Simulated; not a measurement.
## MoSe2 (P6_3/mmc): mode 13 against volume, fitted and tested on a withheld row

The database entry behind the starting cell has ideal inner coordinates that were not refined, so it need not match the best structure at ambient conditions.

System: MoSe2 (P6_3/mmc), 4 Se and 2 Mo in the cell. From the study “Phonons of MoSe2 (P6_3/mmc) against volume”.

Method: DFT LDA, scalar-relativistic, plane waves, PAW; PAW set soft_1. Settings shared by all rows: cutoff 420 eV. These are harmonic frequencies at zero temperature: anharmonic shifts, linewidths and thermal expansion are left out. The PAW files were made for PBE; the program adapts parts of them to the functional of the run, but their partial waves stay those of PBE, an approximation that was not tested in this session. Only the zone centre was solved, so an instability at another wavevector cannot show here.

Without the LO-TO term; each mode is tracked from rest by its pattern, and modes that stay within 0.3 cm⁻¹ of each other stand once; shape and atoms are relaxed in each cell where symmetry leaves them free.

Computed values, one withheld:

```tsv
volume (Å³/atom)	mode 13 (cm⁻¹)
17.464	?
17.852	295.53
18.24	293.53
18.628	291.80
19.016	290.35
19.21	289.74
19.404	289.26
19.792	288.45
20.18	287.97
20.569	287.80
```

What mode 13 should the row at volume = 17.464 Å³/atom hold? Fit a suitable law to the other rows.

**Law.** A mode obeys ln ω = const − γ ln V where its Grüneisen parameter γ is constant; over this range γ drifts, so a cubic in u = ln(V/19.21) is fitted. In symbols, ln ω = c0 + c1 u + c2 u² + c3 u³, with mode 13 in cm⁻¹.

**Fit.** Least squares on 9 rows gives c0 = 5.66907, c1 = -0.19146, c2 = 1.21585 and c3 = 2.08669.

```tsv
volume (Å³/atom)	ln ω	computed	fit	computed − fit
17.852	5.6888	295.53	295.545	-0.015
18.24	5.6820	293.53	293.525	0.005
18.628	5.6761	291.80	291.795	0.005
19.016	5.6711	290.35	290.364	-0.014
19.21	5.6690	289.74	289.765	-0.025
19.404	5.6673	289.26	289.244	0.016
19.792	5.6645	288.45	288.442	0.008
20.18	5.6629	287.97	287.965	0.005
20.569	5.6623	287.80	287.819	-0.019
```

At u = 0 the slope gives γ = −c1 = 0.191, and γ changes by −2 c2 = -2.43 per unit of ln V.

**Prediction.** At volume = 17.464 Å³/atom, the fit gives ln ω = 5.6965, so the law predicts 297.838 cm⁻¹. The computed value is 297.77 cm⁻¹, 0.068 below the prediction (under 0.1 % of it). The row lies beyond the fitted rows, so this is an extrapolation.

Measured cost of this study's runs, whether or not they are used above (LDA, MoSe2, 6 atoms, cutoff 420 eV), all on 8 threads of Arm Neoverse V1, shared host:

| run | k-mesh | runs | wall time |
| --- | --- | --- | --- |
| cell relaxation | 9×9×2 | 1 | 11 s |
| cell relaxation | 12×12×3 | 10 | 4.7 to 15 s each |
| DFPT phonons and Raman tensors | 12×12×3 | 1 | 19 min |
| DFPT phonons | 12×12×3 | 9 | 2.3 to 2.6 min each |

[Logs are printed without paths, hosts, clocks, repeated set-up lines and the standing remarks that a program may print on its own settings, such as how far it seeks lower states.]

[Hosts, paths, dates, database ids (printed as entryN), source tags and the programs' standing remarks are cut or masked in the printed files.]
